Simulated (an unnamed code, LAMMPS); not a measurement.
# Glassy 56SiO2-26Al2O3-18BaO (mol %) (114 atoms): support functions against a reference

Wanted: errors and times of a linear-scaling basis for glassy 56SiO2-26Al2O3-18BaO (mol %) (114 atoms). A setting counts as converged where the r.m.s. difference of forces stays under 1 % of the r.m.s. force.

Calculated with the unnamed code; Kohn-Sham DFT, PBE, PAW (set soft_2), plane waves.

## 1. The starting structure

The cell holds 114 atoms: 19 Si, 18 Al, 6 Ba and 71 O. Cell: a = 11.608 Å, b = 11.608 Å, c = 11.608 Å, α = 90.0°, β = 90.0°, γ = 90.0°. 114 atoms (19 Si, 18 Al, 6 Ba, 71 O) placed at random at 3.09 g/cm³, melted at 4000 K for 10 ps at fixed volume with the Morse and Coulomb pair potential with partial charges (Pedone, Malavasi, Menziani, Cormack and Segre, J. Phys. Chem. B 110, 11780 (2006)). Quenched from 4000 K to 300 K at 20 K/ps and fixed volume, held 10 ps at zero pressure, then minimised at fixed cell.

Before any run, some limits are plain. The quench rate of 20 K/ps far exceeds what a furnace or splat quench reaches, so expect more defects and frozen-in strain than in a real sample. The network of bonds at the start is that of the classical potential that made the cell, and needn't be the one that DFT or experiment would give. The Brillouin zone is sampled at Γ only, in a cell whose shortest periodic width is 12 Å. The levels lack spin–orbit coupling, which is large for the heavy elements here.

## 2. How the cell was made

A classical potential makes the cell.

This step: classical MD, Morse and Coulomb pair potential with partial charges (Pedone, Malavasi, Menziani, Cormack and Segre, J. Phys. Chem. B 110, 11780 (2006)) (LAMMPS 22 Jul 2025 - Update 4).

File in.lmp:

```
# melt-quench of Si19Al18Ba6O71
units metal
atom_style charge
boundary p p p
region box block 0 11.6934 0 11.6934 0 11.6934
create_box 4 box
mass 1 28.0850   # Si
mass 2 26.9815   # Al
mass 3 137.3270   # Ba
mass 4 15.9990   # O
create_atoms 1 random 19 64069 NULL overlap 1.5 maxtry 2000
create_atoms 2 random 18 64076 NULL overlap 1.5 maxtry 2000
create_atoms 3 random 6 64083 NULL overlap 1.5 maxtry 2000
create_atoms 4 random 71 64090 NULL overlap 1.5 maxtry 2000
pair_style hybrid/overlay pedone 5.5 coul/long 8.0
pair_coeff * * coul/long
pair_coeff 1 4 pedone 0.340554 2.006700 2.100000 1   # Si-O
pair_coeff 2 4 pedone 0.361581 1.900442 2.164818 0.9   # Al-O
pair_coeff 3 4 pedone 0.065011 1.547596 3.393410 5   # Ba-O
pair_coeff 4 4 pedone 0.042395 1.379316 3.618701 22   # O-O
set type 1 charge 2.4
set type 2 charge 1.8
set type 3 charge 1.2
set type 4 charge -1.2
kspace_style pppm 1.0e-4
neigh_modify delay 0 every 1 check yes
thermo_style custom step time temp pe press density
thermo_modify norm yes
timestep 0.002
thermo 100
min_style cg
minimize 1e-4 1e-4 200 2000
reset_timestep 0
velocity all create 4000 64070 mom yes dist gaussian
# [... 14 lines left out ...]
thermo 1666
fix md all npt temp 300 300 0.2 iso 0 0 2
run 5000 post no
unfix md
thermo 100
min_style cg
minimize 0 1e-3 2000 20000
write_dump all custom glass.dump id type xs ys zs modify sort id
```

Run with:

```bash
$ lmp -in in.lmp -log none -nocite
```

Numbers of over 12 decimals in the logs are rounded to 6 here.

Output:

```text
LAMMPS (22 Jul 2025 - Update 4)
Created orthogonal box = (0 0 0) to (11.6934 11.6934 11.6934)
Created 19 atoms
Created 18 atoms
Created 6 atoms
Created 71 atoms
PPPM initialization ...
  G vector (1/distance) = 0.37584525
  grid = 12 12 12
  estimated relative force accuracy = 7.7124318e-05
   Step          Time           Temp          PotEng         Press         Density
         0   0              0             -2.6183         662570.44      3.0940146
        67   0.134          0             -14.689609     -23337.08       3.0940146
Loop for 67 steps with 114 atoms
Minimization stats:
  Stopping criterion = energy tolerance
[... 37 lines left out ...]
    103292   206.584        286.91613     -14.886461      2480.6515      3.1794733
    103500   207            316.46574     -14.884382     -8365.554       3.1624754
Loop for 5000 steps with 114 atoms
   Step          Time           Temp          PotEng         Press         Density
    103500   207            316.46574     -14.884383     -8366.6844      3.1624754
    103520   207.04         316.46574     -14.923791     -4708.6192      3.1624754
Loop for 20 steps with 114 atoms
Minimization stats:
  Stopping criterion = linesearch alpha is zero
  Energy initial, next-to-last, final =
     -14.8843831953707   -14.923790512416   -14.923790512416
  Force two-norm initial, final = 12.652668 0.59239621
  Iterations, force evaluations = 20 73
```

## 3. Plane-wave single point

The first run uses the default basis; a harder plane-wave run follows as the reference for the support functions.

File input.yaml:

```yaml
crystal:
  lattice:
    - [11.6084, 0.0, 0.0]
    - [0.0, 11.6084, 0.0]
    - [0.0, 0.0, 11.6084]
  atoms:
    - { symbol: Si, position: [0.68274, 0.60266, 0.4249] }
    - { symbol: Si, position: [0.31065, 0.64337, 0.50847] }
    - { symbol: Si, position: [0.36378, 0.94251, 0.94048] }
    - { symbol: Si, position: [0.46795, 0.69969, 0.30226] }
    - { symbol: Si, position: [0.53798, 0.55975, 0.82107] }
    - { symbol: Si, position: [0.20587, 0.1566, 0.87858] }
    - { symbol: Si, position: [0.74599, 0.3419, 0.35731] }
    - { symbol: Si, position: [0.98969, 0.16156, 0.73375] }
    - { symbol: Si, position: [0.95501, 0.80897, 0.49248] }
    - { symbol: Si, position: [0.42637, 0.58533, 0.04616] }
    - { symbol: Si, position: [0.5111, 0.33703, 0.09641] }
    - { symbol: Si, position: [0.12453, 0.18136, 0.32067] }
    - { symbol: Si, position: [0.05173, 0.57535, 0.51563] }
    - { symbol: Si, position: [0.6123, 0.94569, 0.62889] }
    - { symbol: Si, position: [0.01724, 0.17984, 0.07683] }
    - { symbol: Si, position: [0.92874, 0.8618, 0.008] }
    - { symbol: Si, position: [0.62125, 0.10634, 0.27847] }
    - { symbol: Si, position: [0.76323, 0.56947, 0.68448] }
    - { symbol: Si, position: [0.78592, 0.23845, 0.86792] }
    - { symbol: Al, position: [0.43237, 0.3891, 0.54305] }
    - { symbol: Al, position: [0.40066, 0.22092, 0.32451] }
    - { symbol: Al, position: [0.97927, 0.43886, 0.99024] }
    - { symbol: Al, position: [0.75953, 0.05971, 0.0549] }
    - { symbol: Al, position: [0.17243, 0.87494, 0.13149] }
    - { symbol: Al, position: [0.4112, 0.78599, 0.71846] }
    - { symbol: Al, position: [0.78486, 0.3883, 0.10445] }
    - { symbol: Al, position: [0.85128, 0.90341, 0.73876] }
    - { symbol: Al, position: [0.9087, 0.36305, 0.57122] }
    - { symbol: Al, position: [0.99069, 0.60745, 0.7867] }
    - { symbol: Al, position: [0.99047, 0.61455, 0.13451] }
    - { symbol: Al, position: [0.55514, 0.13129, 0.91514] }
    - { symbol: Al, position: [0.0673, 0.94832, 0.37066] }
    - { symbol: Al, position: [0.60999, 0.222, 0.66044] }
    - { symbol: Al, position: [0.16879, 0.65504, 0.99505] }
    - { symbol: Al, position: [0.97544, 0.41425, 0.32178] }
    - { symbol: Al, position: [0.67367, 0.85702, 0.36826] }
    - { symbol: Al, position: [0.41158, 0.30246, 0.79252] }
    - { symbol: Ba, position: [0.70115, 0.70228, 0.09951] }
    - { symbol: Ba, position: [0.22934, 0.48388, 0.77607] }
    - { symbol: Ba, position: [0.13323, 0.88124, 0.74011] }
    - { symbol: Ba, position: [0.83667, 0.08023, 0.49221] }
    - { symbol: Ba, position: [0.34973, 0.95052, 0.43818] }
    - { symbol: Ba, position: [0.24808, 0.47095, 0.2524] }
    - { symbol: O, position: [0.12224, 0.14029, 0.76606] }
    - { symbol: O, position: [0.92715, 0.88737, 0.3825] }
    - { symbol: O, position: [0.73629, 0.71462, 0.35638] }
    - { symbol: O, position: [0.38372, 0.53555, 0.54714] }
    - { symbol: O, position: [0.28528, 0.26737, 0.87143] }
    - { symbol: O, position: [0.69616, 0.99776, 0.32346] }
    - { symbol: O, position: [0.71119, 0.12521, 0.92127] }
    - { symbol: O, position: [0.91787, 0.87093, 0.86949] }
    - { symbol: O, position: [0.16521, 0.91517, 0.27314] }
    - { symbol: O, position: [0.00026, 0.31818, 0.06845] }
    - { symbol: O, position: [0.85345, 0.65184, 0.75186] }
    - { symbol: O, position: [0.93086, 0.73336, 0.06483] }
    - { symbol: O, position: [0.35402, 0.84086, 0.84525] }
    - { symbol: O, position: [0.84354, 0.35882, 0.25141] }
    - { symbol: O, position: [0.97846, 0.25223, 0.63419] }
    - { symbol: O, position: [0.9183, 0.20767, 0.8431] }
    - { symbol: O, position: [0.5524, 0.61427, 0.37242] }
    - { symbol: O, position: [0.67274, 0.23135, 0.32599] }
    - { symbol: O, position: [0.06349, 0.09183, 0.40728] }
    - { symbol: O, position: [0.78278, 0.33253, 0.9648] }
    - { symbol: O, position: [0.04828, 0.91675, 0.04891] }
    - { symbol: O, position: [0.8899, 0.12874, 0.07534] }
    - { symbol: O, position: [0.35408, 0.32373, 0.65423] }
    - { symbol: O, position: [0.06197, 0.58814, 0.65295] }
    - { symbol: O, position: [0.62262, 0.08315, 0.60052] }
    - { symbol: O, position: [0.89551, 0.84404, 0.60649] }
    - { symbol: O, position: [0.00728, 0.54387, 0.26144] }
    - { symbol: O, position: [0.07588, 0.14366, 0.19706] }
    - { symbol: O, position: [0.82829, 0.30376, 0.46063] }
    - { symbol: O, position: [0.53698, 0.81728, 0.29866] }
    - { symbol: O, position: [0.42863, 0.45216, 0.07966] }
    - { symbol: O, position: [0.46287, 0.4446, 0.819] }
    - { symbol: O, position: [0.70476, 0.9205, 0.72725] }
    - { symbol: O, position: [0.66317, 0.54106, 0.77418] }
    - { symbol: O, position: [0.48187, 0.6633, 0.75316] }
    [... 30 atom lines left out ...]
    - { symbol: O, position: [0.39876, 0.34305, 0.40691] }
    - { symbol: O, position: [0.70563, 0.61414, 0.56075] }
    - { symbol: O, position: [0.99527, 0.45589, 0.47735] }
    - { symbol: O, position: [0.44521, 0.2688, 0.19258] }
    - { symbol: O, position: [0.64771, 0.10282, 0.1438] }
    - { symbol: O, position: [0.4443, 0.65126, 0.17202] }
kpoints:
  mp_grid: { grid: [1, 1, 1] }
hamiltonian:
  xc: pbe
scf:
  occupations: { method: gaussian, width: 0.05 }
output:
  forces: true
  stress: true
  populations: intrinsic
  dos:
    method: { smearing: { sigma: 0.1 } }
    de: 0.1
    projected: { site_lists: { Al: [Al], Ba: [Ba], O: [O], Si: [Si] } }
  eigenvalues: true
  write_density: true
  write_potential: true
  volumetric_format: npy
  elf: true
```

Run with:

```bash
$ dft run input.yaml --threads 4 --pin off --max-ram 15872MiB --backend cpu --events-out ev --progress --plain --runs-dir out
```

Output:

```text
Engine: dft, aarch64-unknown-linux-gnu
Pseudopotentials: kind: paw
Pseudopotential: Si, paw, valence charge 4, recommended cutoff 420 eV (normal), Si.paw
Pseudopotential: Al, paw, valence charge 3, recommended cutoff 420 eV (normal), Al.paw
Pseudopotential: Ba, paw, valence charge 10, recommended cutoff 420 eV (normal), Ba.paw
Pseudopotential: O, paw, valence charge 6, recommended cutoff 420 eV (normal), O.paw
[... 5 lines on functional and potentials left out ...]
Crystal: 114 atoms, lattice volume = 1564.289 Å³
Basis set: ecut = 420 eV, 30647 PW (Γ), exchange–correlation on 160×160×160 points (8 copies of the dense FFT grid, shifted against one another)
Bands: 422, of which v1, the nominal top of the filled ones, is band 308 counted from 1 (307 counted from 0)
Symmetry: 1 space group operations
Space group: P1 (ITA 1), of the structure as read, at distance tolerance 1.2e-4 Å
k-points: 1
[... 9 lines on functional and potentials left out ...]
Initial density: superposition of atomic densities (neutral atoms: chi_scale 0, normalization atom), corrected by the library's trained network
Initial wavefunctions: pseudopotential atomic-orbital guess
Functional: x = pbe(κ = 0.804, μ = 0.219515), c = pbe(β = 0.066725)
SCF iter   1: F=—  HF=-97881.113126 eV  |F-HF|=—  |Δ(HF+E_count)|=         —  Δρ=1.99e-3  dr2=1.09e-1  ethr=1.77e-3  ⟨swp⟩=6.0  Hψ=2019  notcnv=0  defer=96
preconditioner: auto → Resta (q_TF=auto, 2.336 Å⁻¹)  ε∞=3.4  [insulator: Δε(μ)=3.394 eV  Ē_g=14.996 eV  σ=0.050 eV  W_gap=1.00  n_scr=340 (ndim 8)  ℏωp=23.1 eV  f_vac=0.112  D(μ)=0.00/eV (n_scr^D=0)  ε∞_Penn≈3.4]
SCF iter   2: F=—  HF=-97881.112887 eV  |F-HF|=—  |Δ(HF+E_count)|=   2.39e-4  Δρ=1.08e-3  dr2=3.14e-2  ethr=1.77e-5  ⟨swp⟩=2.0  Hψ=689  notcnv=0  defer=108
SCF iter   3: F=—  HF=-97881.113994 eV  |F-HF|=—  |Δ(HF+E_count)|=   1.11e-3  Δρ=6.39e-4  dr2=7.84e-3  ethr=5.09e-6  ⟨swp⟩=2.0  Hψ=548  notcnv=0  defer=108
SCF iter   4: F=—  HF=-97881.112731 eV  |F-HF|=—  |Δ(HF+E_count)|=   1.26e-3  Δρ=1.71e-4  dr2=6.01e-4  ethr=1.27e-6  ⟨swp⟩=2.0  Hψ=547  notcnv=0  defer=108
SCF iter   5: F=—  HF=-97881.112806 eV  |F-HF|=—  |Δ(HF+E_count)|=   7.55e-5  Δρ=9.71e-5  dr2=1.29e-4  ethr=9.75e-8  ⟨swp⟩=2.0  Hψ=547  notcnv=0  defer=108
SCF iter   6: F=—  HF=-97881.112803 eV  |F-HF|=—  |Δ(HF+E_count)|=   3.35e-6  Δρ=3.94e-5  dr2=2.29e-5  ethr=2.10e-8  ⟨swp⟩=2.0  Hψ=611  notcnv=0  defer=108
SCF iter   7: F=—  HF=-97881.113638 eV  |F-HF|=—  |Δ(HF+E_count)|=   8.35e-4  Δρ=1.20e-5  dr2=2.42e-6  ethr=3.72e-9  ⟨swp⟩=2.0  Hψ=723  notcnv=0  defer=109
SCF iter   8: F=—  HF=-97881.113640 eV  |F-HF|=—  |Δ(HF+E_count)|=   2.04e-6  Δρ=8.76e-6  dr2=9.81e-7  ethr=3.93e-10  ⟨swp⟩=2.0  Hψ=604  notcnv=0  defer=109
SCF iter   9: F=-97881.113640 eV  HF=-97881.113640 eV  |F-HF|=2.31e-8  |Δ(HF+E_count)|=   3.77e-8  Δρ=1.93e-6  dr2=5.80e-8  ethr=1.62e-11  ⟨swp⟩=24.0  Hψ=4201  notcnv=0
SCF 1 converged in 9 iterations: F = -97881.113640 eV  dr2 = 5.80e-8
  greatest PAW one-centre occupation: 0.955 electrons in one spin orbital (limit 2), on the Ba atom at site 40 (counted from 0), in its partial waves of l = 0
SCF converged after 9 iterations
Free energy (F): -97881.113640 eV
Harris-Foulkes:  -97881.113640 eV  (|F-HF|=2.31e-8)
Internal energy: -97881.113640 eV  (E = F + TS)
E sigma→0 (E₀):  -97881.113640 eV
Fermi energy:    6.507640 eV
--- Per-component energies (eV) ---
  E_band       = -2073.929348
  E_kinetic    = 15040.669013
  E_local      = -38329.063740  (includes V_loc(G=0)·N_el)
  E_nonlocal   = 4403.356940
  E_hartree    = 14388.640068
  E_xc         = -8096.744856
  E_vxc        = -9019.630388  (∫ρ·V_xc dr)
  E_paw        = -60807.716764  (= ΣΔE_a)
  E_vpaw       = -2946.719545  (= ΣTr[D̂ρ^β])
  E_aug_tail   = 0.181392  (compensation charges beyond the density's cutoff)
  E_ewald      = -24480.435694
  E_smearing   = -0.000000  (= −TS)
  E_closure    = -0.000000  (closes the sum)
  Σ components = -97881.113640   (vs F -97881.113640, Δ=0.00e0)
--- Forces (eV/Å), atoms counted from 1 ---
  atom   1  Si    -0.41951584     0.85603787    -0.07899555
  atom   2  Si     0.63302822    -0.93293260     0.50474691
  atom   3  Si    -0.35792641     0.69740452    -0.03924188
  atom   4  Si     1.72506383    -0.98677954     0.62869789
  atom   5  Si    -1.36731275    -0.02752215     0.16478122
  atom   6  Si    -0.61043401     0.11464993     0.51340924
  atom   7  Si     0.30132758     0.52688716    -0.49076624
  atom   8  Si    -1.30980028    -0.31729853     1.40038773
  atom   9  Si     2.57291963     1.96731633     0.16076602
  atom  10  Si     0.46908537    -0.46249788     0.10901026
  atom  11  Si     1.32975329     0.57158557     0.33127231
  atom  12  Si    -0.67399531    -0.09930871    -0.91902229
  atom  13  Si     0.30772319     1.46301799     1.58688720
  atom  14  Si     0.77693336     0.35475901    -0.62456932
[...]
atom 113  O     -0.49525753    -0.02259365    -0.93104416
  atom 114  O     -0.19593713     0.29198933    -0.21925369
  max |Σ_I F_I| component: 1.59e-4 eV/Å
--- Stress (GPa, compression-positive) ---
        6.472736      -1.328531      -1.197199
       -1.328533       7.131527      -0.127516
       -1.197198      -0.127523       6.508597
  P = ⅓ Tr σ = 6.7043 GPa (67.043 kbar)
--- Band table (eV) ---
  k-point 0: bands = ["-22.5662", "-22.5378", "-22.2629", "-21.9214", [... 406 levels ...], "13.5455", "13.5893", "13.6097", "13.6401", "13.6605", "13.6776", "13.7049", "13.7217", "13.7523", "13.7782", "13.7961", "13.8378"]
--- intrinsic populations: 114 sites ---
  site symbol       q [e]
     0     Si      2.2586
     1     Si      2.3233
     2     Si      2.2816
[...]
113      O      6.9037
  spilling = -0.000000 (of n_electrons = 616.000000)
```

It took 32 s on 4 threads of Arm Neoverse V2, shared host; peak memory 2.1 GiB.

Numbers from this run:

```yaml
free_energy: -97881.1136 eV
free_energy_per_atom: -858.6063 eV/atom
scf_cycles: 9
pressure: 6.704 GPa
r_m_s_force_component: 0.7374 eV/Å
longest_force: 3.243 eV/Å
fermi_energy: 6.508 eV
spacing_of_highest_filled_and_lowest_empty_level: 3.217 eV
```

The r.m.s. force component of 0.74 eV/Å sets the scale for the differences below.

## 4. Plane waves at 750 eV (750 eV)

A harder cutoff gives the support functions a reference with less basis error.

input.yaml, the sections that differ from step 3:

```yaml
output:
  forces: true
  eigenvalues: true
basis:
  ecutwfc: "750 eV"
# crystal, kpoints, hamiltonian, scf: as in step 3
```

Output:

```text
[...]
Crystal: 114 atoms, lattice volume = 1564.289 Å³
Basis set: ecut = 750 eV, 72743 PW (Γ), exchange–correlation on 216×216×216 points (8 copies of the dense FFT grid, shifted against one another)
Bands: 422, of which v1, the nominal top of the filled ones, is band 308 counted from 1 (307 counted from 0)
Symmetry: 1 space group operations
[...]
k-points: 1
[...]
SCF iter   1: F=—  HF=-97881.554047 eV  |F-HF|=—  |Δ(HF+E_count)|=         —  Δρ=2.11e-3  dr2=1.10e-1  ethr=1.77e-3  ⟨swp⟩=6.0  Hψ=2028  notcnv=0  defer=96
[...]
SCF iter   3: F=—  HF=-97881.544323 eV  |F-HF|=—  |Δ(HF+E_count)|=   1.34e-3  Δρ=6.22e-4  dr2=7.65e-3  ethr=5.12e-6  ⟨swp⟩=2.0  Hψ=550  notcnv=0  defer=44
automatic band count: iteration 3 solves 357 bands in place of 422: the levels show a gap, and the empty bands left out lie too high to hold charge; the band table lists the bands solved (type scf.n_extra_bands for more)
SCF iter   4: F=—  HF=-97881.543108 eV  |F-HF|=—  |Δ(HF+E_count)|=   1.21e-3  Δρ=1.73e-4  dr2=5.97e-4  ethr=1.24e-6  ⟨swp⟩=2.0  Hψ=547  notcnv=0  defer=44
[...]
SCF iter   9: F=-97881.545700 eV  HF=-97881.545700 eV  |F-HF|=3.48e-8  |Δ(HF+E_count)|=   5.62e-8  Δρ=1.59e-6  dr2=4.78e-8  ethr=1.62e-11  ⟨swp⟩=13.0  Hψ=2189  notcnv=0
SCF 1 converged in 9 iterations: F = -97881.545700 eV  dr2 = 4.78e-8
[...]
SCF converged after 9 iterations
Free energy (F): -97881.545700 eV
[...]
Internal energy: -97881.545700 eV  (E = F + TS)
E sigma→0 (E₀):  -97881.545700 eV
Fermi energy:    6.507975 eV
[...]
Σ components = -97881.545700   (vs F -97881.545700, Δ=0.00e0)
--- Forces (eV/Å), atoms counted from 1 ---
  atom   1  Si    -0.41933834     0.85600893    -0.07888620
  atom   2  Si     0.63309921    -0.93296834     0.50494214
  atom   3  Si    -0.35778461     0.69737600    -0.03915933
  atom   4  Si     1.72485061    -0.98673809     0.62825193
[...]
atom 114  O     -0.19538227     0.29213833    -0.21904975
  max |Σ_I F_I| component: 1.02e-4 eV/Å
--- Band table (eV) ---
[...]
```

Elapsed: 40 s, on 4 threads; peak memory 4.4 GiB; 2.6 min of CPU time.

Forces differ from the reference by 0.52 meV/Å r.m.s., 0.070 % of their size, well within a tolerance of 1 %; the energy by -3.8 meV/atom.

(Continued in part 2 of 3.)

[Logs are printed without paths, hosts, clocks, repeated set-up lines and the standing remarks that a program may print on its own settings, such as how far it seeks lower states.]

[Hosts, paths, dates, database ids (printed as entryN), source tags and the programs' standing remarks are cut or masked in the printed files.]
